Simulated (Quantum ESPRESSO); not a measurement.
# Mn2N: parallel and opposed starts, part 2 of 3

Wanted: the moments of Mn2N and the energy of each order that was tried.

Quantum ESPRESSO 7.5; PBEsol with U = 4 eV on Mn d (ortho-atomic projectors); plane waves with GBRV 1.5 PBEsol potentials, no spin-orbit coupling.

So far, absolute magnetization (μB): step 2 (start 1: ferro ++++++++) 29.5.

## Step 3: Run 2, typed as antiferro +−+++−−−

The input, pw.in:

```
&CONTROL
  calculation = 'scf'
  prefix = 'pwscf'
  outdir = './tmp'
  pseudo_dir = './pseudo'
  disk_io = 'nowf'
/
&SYSTEM
  ibrav = 0
  celldm(1) = 8
  nat = 12
  ntyp = 3
  ecutwfc = 40
  ecutrho = 280
  nbnd = 87
  occupations = 'smearing'
  smearing = 'fd'
  degauss = 0.00367493
  nspin = 2
  starting_magnetization(1) = 0.3
  starting_magnetization(2) = -0.3
  starting_magnetization(3) = 0
/
&ELECTRONS
  conv_thr = 2.4d-08
  electron_maxstep = 150
  mixing_beta = 0.3
/
ATOMIC_SPECIES
Mn1    54.9380 mn_pbesol_v1.5.uspp.F.UPF
Mn2    54.9380 mn_pbesol_v1.5.uspp.F.UPF
N      14.0070 n_pbesol_v1.2.uspp.F.UPF
CELL_PARAMETERS alat
   1.0371544611463    0.0000000000000    0.0000000000000
   0.0000000000000    1.3282226101311    0.0000000000000
   0.0000000000000    0.0000000000000    1.1509540518066
ATOMIC_POSITIONS crystal
Mn1     0.7454643500    0.3765306000    0.0823664100
Mn2     0.2454643500    0.1234694000    0.9176335900
Mn1     0.7545356500    0.1234694000    0.5823664100
Mn1     0.2545356500    0.3765306000    0.4176335900
Mn1     0.7454643500    0.6234694000    0.5823664100
Mn2     0.2454643500    0.8765306000    0.4176335900
Mn2     0.7545356500    0.8765306000    0.0823664100
Mn2     0.2545356500    0.6234694000    0.9176335900
N       0.0000000000    0.3721698000    0.7500000000
N       0.5000000000    0.1278302000    0.2500000000
N       0.0000000000    0.6278302000    0.2500000000
N       0.5000000000    0.8721698000    0.7500000000
K_POINTS automatic
4 4 4 0 0 0
HUBBARD {ortho-atomic}
U Mn1-3d 4.0000
U Mn2-3d 4.0000
```

Started as:

```bash
OMP_NUM_THREADS=1 mpirun -n 4 pw.x -nk 4 -in pw.in > pw.out
```

Log:

```text
[banner, memory and clock lines left out]
Program PWSCF v.7.5 starts

     bravais-lattice index     =            0
     lattice parameter (alat)  =       8.0000  a.u.
     unit-cell volume          =     811.7873 (a.u.)^3
     number of atoms/cell      =           12
     number of atomic types    =            3
     number of electrons       =       140.00
     number of Kohn-Sham states=           87
     kinetic-energy cutoff     =      40.0000  Ry
     charge density cutoff     =     280.0000  Ry
     scf convergence threshold =      2.4E-08
     mixing beta               =       0.3000
     number of iterations used =            8  plain     mixing
     Exchange-correlation= SLA  PW   PSX  PSC
                           (   1   4  10   8   0   0   0)
     Hubbard projectors: ortho-atomic
     Hubbard parameters of DFT+U (Dudarev formulation) in eV:
     U(Mn1-3d) =  4.0000
     U(Mn2-3d) =  4.0000

     Internal variables: lda_plus_u =T, lda_plus_u_kind = 0

     Internal variables: orbital_resolved =F, hub_pot_fix =F, apply_U = F

     celldm(1)=   8.000000  celldm(2)=   0.000000  celldm(3)=   0.000000
     celldm(4)=   0.000000  celldm(5)=   0.000000  celldm(6)=   0.000000

     crystal axes: (cart. coord. in units of alat)
               a(1) = (   1.037154   0.000000   0.000000 )
               a(2) = (   0.000000   1.328223   0.000000 )
               a(3) = (   0.000000   0.000000   1.150954 )

     reciprocal axes: (cart. coord. in units 2 pi/alat)
               b(1) = (  0.964177  0.000000  0.000000 )
               b(2) = (  0.000000  0.752886  0.000000 )
               b(3) = (  0.000000  0.000000  0.868844 )

     PseudoPot. # 1 for Mn read from file:
     mn_pbesol_v1.5.uspp.F.UPF
     Pseudo is Ultrasoft + core correction, Zval = 15.0

     PseudoPot. # 2 for Mn read from file:
     mn_pbesol_v1.5.uspp.F.UPF
     Pseudo is Ultrasoft + core correction, Zval = 15.0

     PseudoPot. # 3 for N  read from file:
     n_pbesol_v1.2.uspp.F.UPF
     Pseudo is Ultrasoft + core correction, Zval =  5.0

     atomic species   valence    mass     pseudopotential
     Mn1              15.00    54.93800     Mn( 1.00)
     Mn2              15.00    54.93800     Mn( 1.00)
     N                 5.00    14.00700     N ( 1.00)

     Starting magnetic structure
     atomic species   magnetization
     Mn1             0.300
     Mn2            -0.300
     N               0.000

     No symmetry found

   Cartesian axes

     site n.     atom                  positions (alat units)
         1        Mn1    tau(   1) = (   0.7731617   0.5001165   0.0948000  )
         2        Mn2    tau(   2) = (   0.2545844   0.1639948   1.0561541  )
         3        Mn1    tau(   3) = (   0.7825700   0.1639948   0.6702770  )
         4        Mn1    tau(   4) = (   0.2639928   0.5001165   0.4806771  )
         5        Mn1    tau(   5) = (   0.7731617   0.8281062   0.6702770  )
         6        Mn2    tau(   6) = (   0.2545844   1.1642278   0.4806771  )
         7        Mn2    tau(   7) = (   0.7825700   1.1642278   0.0948000  )
         8        Mn2    tau(   8) = (   0.2639928   0.8281062   1.0561541  )
         9        N      tau(   9) = (   0.0000000   0.4943243   0.8632155  )
        10        N      tau(  10) = (   0.5185772   0.1697870   0.2877385  )
        11        N      tau(  11) = (   0.0000000   0.8338983   0.2877385  )
        12        N      tau(  12) = (   0.5185772   1.1584356   0.8632155  )

     number of k points=    36  Fermi-Dirac smearing, width (Ry)=  0.0037
                       cart. coord. in units 2pi/alat
        k(    1) = (   0.0000000   0.0000000   0.0000000), wk =   0.0156250
        k(    2) = (   0.0000000   0.0000000   0.2172111), wk =   0.0312500
        k(    3) = (   0.0000000   0.0000000  -0.4344222), wk =   0.0156250
        k(    4) = (   0.0000000   0.1882215   0.0000000), wk =   0.0312500
        k(    5) = (   0.0000000   0.1882215   0.2172111), wk =   0.0312500
        [... 31 further k-points ...]

     Dense  grid:    64209 G-vectors     FFT dimensions: (  45,  60,  50)

     Smooth grid:    27743 G-vectors     FFT dimensions: (  36,  45,  40)

     Check: negative core charge=   -0.000067
     Generating pointlists ...
     new r_m :   0.1896 (alat units)  1.5164 (a.u.) for type    1
     new r_m :   0.1896 (alat units)  1.5164 (a.u.) for type    2
     new r_m :   0.1896 (alat units)  1.5164 (a.u.) for type    3

     Initial potential from superposition of free atoms

     starting charge     135.9993, renormalised to     140.0000

     STARTING HUBBARD OCCUPATIONS:

     =================== HUBBARD OCCUPATIONS ===================
     ------------------------ ATOM    1 ------------------------
     Tr[ns(  1)] (up, down, total) =   5.00000  0.00000  5.00000
     Atomic magnetic moment for atom   1 =   5.00000
     [... lines left out ...]
     ------------------------ ATOM    2 ------------------------
     Tr[ns(  2)] (up, down, total) =   0.00000  5.00000  5.00000
     Atomic magnetic moment for atom   2 =  -5.00000
     [... lines left out ...]
     ------------------------ ATOM    3 ------------------------
     Tr[ns(  3)] (up, down, total) =   5.00000  0.00000  5.00000
[...]
=================== HUBBARD OCCUPATIONS ===================
     ------------------------ ATOM    1 ------------------------
     Tr[ns(  1)] (up, down, total) =   4.43737  0.42802  4.86540
     Atomic magnetic moment for atom   1 =   4.00935
     [... lines left out ...]
     ------------------------ ATOM    2 ------------------------
     Tr[ns(  2)] (up, down, total) =   0.45135  4.38652  4.83787
     Atomic magnetic moment for atom   2 =  -3.93516
     [... lines left out ...]
     ------------------------ ATOM    3 ------------------------
     Tr[ns(  3)] (up, down, total) =   4.41240  0.42638  4.83878
     Atomic magnetic moment for atom   3 =   3.98603
     [... lines left out ...]
     ------------------------ ATOM    4 ------------------------
     Tr[ns(  4)] (up, down, total) =   4.39690  0.45787  4.85476
     Atomic magnetic moment for atom   4 =   3.93903
     [... lines left out ...]
     ------------------------ ATOM    5 ------------------------
     Tr[ns(  5)] (up, down, total) =   4.38655  0.45145  4.83800
     Atomic magnetic moment for atom   5 =   3.93510
     [... lines left out ...]
     ------------------------ ATOM    6 ------------------------
     Tr[ns(  6)] (up, down, total) =   0.42808  4.43734  4.86541
     Atomic magnetic moment for atom   6 =  -4.00926
     [... lines left out ...]
     ------------------------ ATOM    7 ------------------------
     Tr[ns(  7)] (up, down, total) =   0.45777  4.39685  4.85462
     Atomic magnetic moment for atom   7 =  -3.93908
     [... lines left out ...]
     ------------------------ ATOM    8 ------------------------
     Tr[ns(  8)] (up, down, total) =   0.42644  4.41232  4.83876
     Atomic magnetic moment for atom   8 =  -3.98588
     [... lines left out ...]
     Number of occupied Hubbard levels =   38.7936

     total energy              =   -1765.98743181 Ry
     estimated scf accuracy    <       8.29167608 Ry

     total magnetization       =     0.00 Bohr mag/cell
     absolute magnetization    =    31.71 Bohr mag/cell

     iteration #  2     ecut=    40.00 Ry     beta= 0.30
     Davidson diagonalization with overlap
     ethr =  5.92E-03,  avg # of iterations =  2.4

     total energy              =   -1767.54627173 Ry
     estimated scf accuracy    <       0.31802031 Ry

     total magnetization       =     0.00 Bohr mag/cell
     absolute magnetization    =    32.33 Bohr mag/cell

     [... further iterations left out ...]

     iteration # 21     ecut=    40.00 Ry     beta= 0.30
     Davidson diagonalization with overlap
     ethr =  6.81E-11,  avg # of iterations =  4.1

     total energy              =   -1767.71377772 Ry
     estimated scf accuracy    <       0.00000003 Ry

     total magnetization       =     0.00 Bohr mag/cell
     absolute magnetization    =    31.40 Bohr mag/cell

     iteration # 22     ecut=    40.00 Ry     beta= 0.30
     Davidson diagonalization with overlap
     ethr =  2.46E-11,  avg # of iterations =  5.1

     Magnetic moment per site  (integrated on atomic sphere of radius R)
     atom   1 (R=0.190)  charge= 12.0284  magn=  3.3120
     atom   2 (R=0.190)  charge= 12.0325  magn= -3.2357
     atom   3 (R=0.190)  charge= 12.0255  magn=  3.3188
     atom   4 (R=0.190)  charge= 12.0415  magn=  3.2108
     atom   5 (R=0.190)  charge= 12.0310  magn=  3.2352
     atom   6 (R=0.190)  charge= 12.0299  magn= -3.3127
     atom   7 (R=0.190)  charge= 12.0431  magn= -3.2113
     atom   8 (R=0.190)  charge= 12.0240  magn= -3.3182
     atom   9 (R=0.190)  charge=  4.3328  magn= -0.0381
     atom  10 (R=0.190)  charge=  4.3305  magn= -0.0165
     atom  11 (R=0.190)  charge=  4.3322  magn=  0.0165
     atom  12 (R=0.190)  charge=  4.3312  magn=  0.0381

     End of self-consistent calculation

     =================== HUBBARD OCCUPATIONS ===================
     ------------------------ ATOM    1 ------------------------
     Tr[ns(  1)] (up, down, total) =   4.68142  0.76757  5.44899
     Atomic magnetic moment for atom   1 =   3.91385
     [... lines left out ...]
     ------------------------ ATOM    2 ------------------------
     Tr[ns(  2)] (up, down, total) =   0.82757  4.65277  5.48034
     Atomic magnetic moment for atom   2 =  -3.82521
     [... lines left out ...]
     ------------------------ ATOM    3 ------------------------
     Tr[ns(  3)] (up, down, total) =   4.68068  0.76193  5.44261
     Atomic magnetic moment for atom   3 =   3.91875
     [... lines left out ...]
     ------------------------ ATOM    4 ------------------------
     Tr[ns(  4)] (up, down, total) =   4.65127  0.85555  5.50681
     Atomic magnetic moment for atom   4 =   3.79572
     [... lines left out ...]
     ------------------------ ATOM    5 ------------------------
     Tr[ns(  5)] (up, down, total) =   4.65279  0.82759  5.48038
     Atomic magnetic moment for atom   5 =   3.82521
     [... lines left out ...]
     ------------------------ ATOM    6 ------------------------
     Tr[ns(  6)] (up, down, total) =   0.76758  4.68142  5.44900
     Atomic magnetic moment for atom   6 =  -3.91384
     [... lines left out ...]
     ------------------------ ATOM    7 ------------------------
     Tr[ns(  7)] (up, down, total) =   0.85554  4.65126  5.50680
     Atomic magnetic moment for atom   7 =  -3.79573
     [... lines left out ...]
     ------------------------ ATOM    8 ------------------------
     Tr[ns(  8)] (up, down, total) =   0.76194  4.68069  5.44264
     Atomic magnetic moment for atom   8 =  -3.91875
     [... lines left out ...]
     Number of occupied Hubbard levels =   43.7576

     [... lines left out ...]
     the Fermi energy is    17.9548 ev

!    total energy              =   -1767.71377777 Ry
     estimated scf accuracy    <       0.00000002 Ry
     smearing contrib. (-TS)   =      -0.00246927 Ry
     internal energy E=F+TS    =   -1767.71130850 Ry

     The total energy is F=E-TS. E is the sum of the following terms:
     one-electron contribution =    -731.54426615 Ry
     hartree contribution      =     449.35342371 Ry
     xc contribution           =    -234.36480396 Ry
     ewald contribution        =   -1252.26495761 Ry
     Hubbard energy            =       1.10929551 Ry

     total magnetization       =     0.00 Bohr mag/cell
     absolute magnetization    =    31.40 Bohr mag/cell

     convergence has been achieved in  22 iterations
```

It took 3.8 min on 4 MPI ranks of Intel Xeon Platinum 8488C (Sapphire Rapids), shared host; peak memory 1 GiB; 15 min of CPU time.

Spin moment in the atom's sphere by atom:

```
atom  spin moment in the atom's sphere (μB)
 Mn1                                   3.31
 Mn2                                  -3.24
 Mn3                                   3.32
 Mn4                                   3.21
 Mn5                                   3.24
 Mn6                                  -3.31
 Mn7                                  -3.21
 Mn8                                  -3.32
  N9                                  -0.04
 N10                                  -0.02
 N11                                   0.02
 N12                                   0.04
```

Numbers from this step:

```yaml
smearing_term_ts: 0.03360 eV
magnetization: 0 μB
absolute_magnetization: 31.40 μB
final_state: antiferromagnetic
```

## Step 4: Run 3, typed as antiferro +−+−+−−+

pw.in: that of step 3 with these lines changed.

```diff
@@ -40,3 +40,3 @@
 Mn1     0.7545356500    0.1234694000    0.5823664100
-Mn1     0.2545356500    0.3765306000    0.4176335900
+Mn2     0.2545356500    0.3765306000    0.4176335900
 Mn1     0.7454643500    0.6234694000    0.5823664100
@@ -44,3 +44,3 @@
 Mn2     0.7545356500    0.8765306000    0.0823664100
-Mn2     0.2545356500    0.6234694000    0.9176335900
+Mn1     0.2545356500    0.6234694000    0.9176335900
 N       0.0000000000    0.3721698000    0.7500000000
```

Log:

```text
     [... lines left out ...]
Program PWSCF v.7.5 starts
     [... lines left out ...]
     number of atoms/cell      =           12
     [... lines left out ...]
     number of electrons       =       140.00
     number of Kohn-Sham states=           87
     kinetic-energy cutoff     =      40.0000  Ry
     charge density cutoff     =     280.0000  Ry
     scf convergence threshold =      2.4E-08
     [... lines left out ...]
     No symmetry found
     [... lines left out ...]
     number of k points=    36  Fermi-Dirac smearing, width (Ry)=  0.0037
     [... lines left out ...]
     iteration # 22     ecut=    40.00 Ry     beta= 0.30
     [... lines left out ...]
     Magnetic moment per site  (integrated on atomic sphere of radius R)
     atom   1 (R=0.190)  charge= 12.0413  magn=  3.2528
     atom   2 (R=0.190)  charge= 12.0428  magn= -3.2534
     atom   3 (R=0.190)  charge= 12.0171  magn=  3.3398
     atom   4 (R=0.190)  charge= 12.0156  magn= -3.3392
     atom   5 (R=0.190)  charge= 12.0220  magn=  3.2649
     atom   6 (R=0.190)  charge= 12.0235  magn= -3.2655
     atom   7 (R=0.190)  charge= 12.0327  magn= -3.2551
     atom   8 (R=0.190)  charge= 12.0311  magn=  3.2546
     atom   9 (R=0.190)  charge=  4.3339  magn= -0.0324
     atom  10 (R=0.190)  charge=  4.3322  magn=  0.0324
     atom  11 (R=0.190)  charge=  4.3329  magn=  0.0248
     atom  12 (R=0.190)  charge=  4.3313  magn= -0.0248
     [... lines left out ...]
     Tr[ns(  1)] (up, down, total) =   4.66892  0.82305  5.49197
     [... lines left out ...]
     Tr[ns(  2)] (up, down, total) =   0.82304  4.66891  5.49196
     [... lines left out ...]
     Tr[ns(  3)] (up, down, total) =   4.68263  0.74227  5.42490
     [... lines left out ...]
     Tr[ns(  4)] (up, down, total) =   0.74228  4.68264  5.42492
     [... lines left out ...]
     Tr[ns(  5)] (up, down, total) =   4.65450  0.79505  5.44955
     [... lines left out ...]
     Tr[ns(  6)] (up, down, total) =   0.79502  4.65449  5.44951
     [... lines left out ...]
     Tr[ns(  7)] (up, down, total) =   0.81688  4.66067  5.47755
     [... lines left out ...]
     Tr[ns(  8)] (up, down, total) =   4.66068  0.81687  5.47755
     [... lines left out ...]
     the Fermi energy is    17.9443 ev
!    total energy              =   -1767.73995721 Ry
     estimated scf accuracy    <       0.00000002 Ry
     smearing contrib. (-TS)   =      -0.00247924 Ry
     [... lines left out ...]
     total magnetization       =    -0.00 Bohr mag/cell
     absolute magnetization    =    31.62 Bohr mag/cell
     convergence has been achieved in  22 iterations
```

Run time: 3.7 min. Hardware: 4 MPI ranks; peak memory 1.1 GiB; 15 min of CPU time.

Spin moment in the atom's sphere by atom:

```
atom  spin moment in the atom's sphere (μB)
 Mn1                                   3.25
 Mn2                                  -3.25
 Mn3                                   3.34
 Mn4                                  -3.34
 Mn5                                   3.26
 Mn6                                  -3.27
 Mn7                                  -3.26
 Mn8                                   3.25
  N9                                  -0.03
 N10                                   0.03
 N11                                   0.02
 N12                                  -0.02
```

This step gave:

| Property | Result |
| --- | --- |
| smearing term TS | 0.03373 eV |
| magnetization | 0 μB |
| absolute magnetization | 31.62 μB |
| final state | antiferromagnetic |

## Step 5: Energies of the orders

An order is kept where moments of 0.15 μB or more survive with the typed signs; meshes match where a doubled cell samples the same k points as the first cell.

Orders:

```
             start        final state  typed order kept  energy over the lowest (meV a seeded atom)  largest site moment (μB)  net moment (μB a cell of the first run)  mesh matched  CPU time (s)
    ferro ++++++++      ferromagnetic               yes                                       381.4                     3.127                                    27.73           yes           566
antiferro +-+++---  antiferromagnetic               yes                                       44.52                     3.319                                        0           yes         920.6
antiferro +-+-+--+  antiferromagnetic               yes                                           0                      3.34                                        0           yes         881.6
```

(Part 2 of 3 ends here.)

[Logs and program files are shortened in this print: banners, set-up blocks, solver, clock and traceback lines can be left out without a mark of their own.]

[Logs are printed without paths, hosts, clocks, repeated set-up lines and the standing remarks that a program may print on its own settings, such as how far it seeks lower states.]

[Hosts, paths, dates, database ids (printed as entryN), source tags and the programs' standing remarks are cut or masked in the printed files.]

[Where a cell is said to come from a database of computed structures, the database is the Materials Project.]
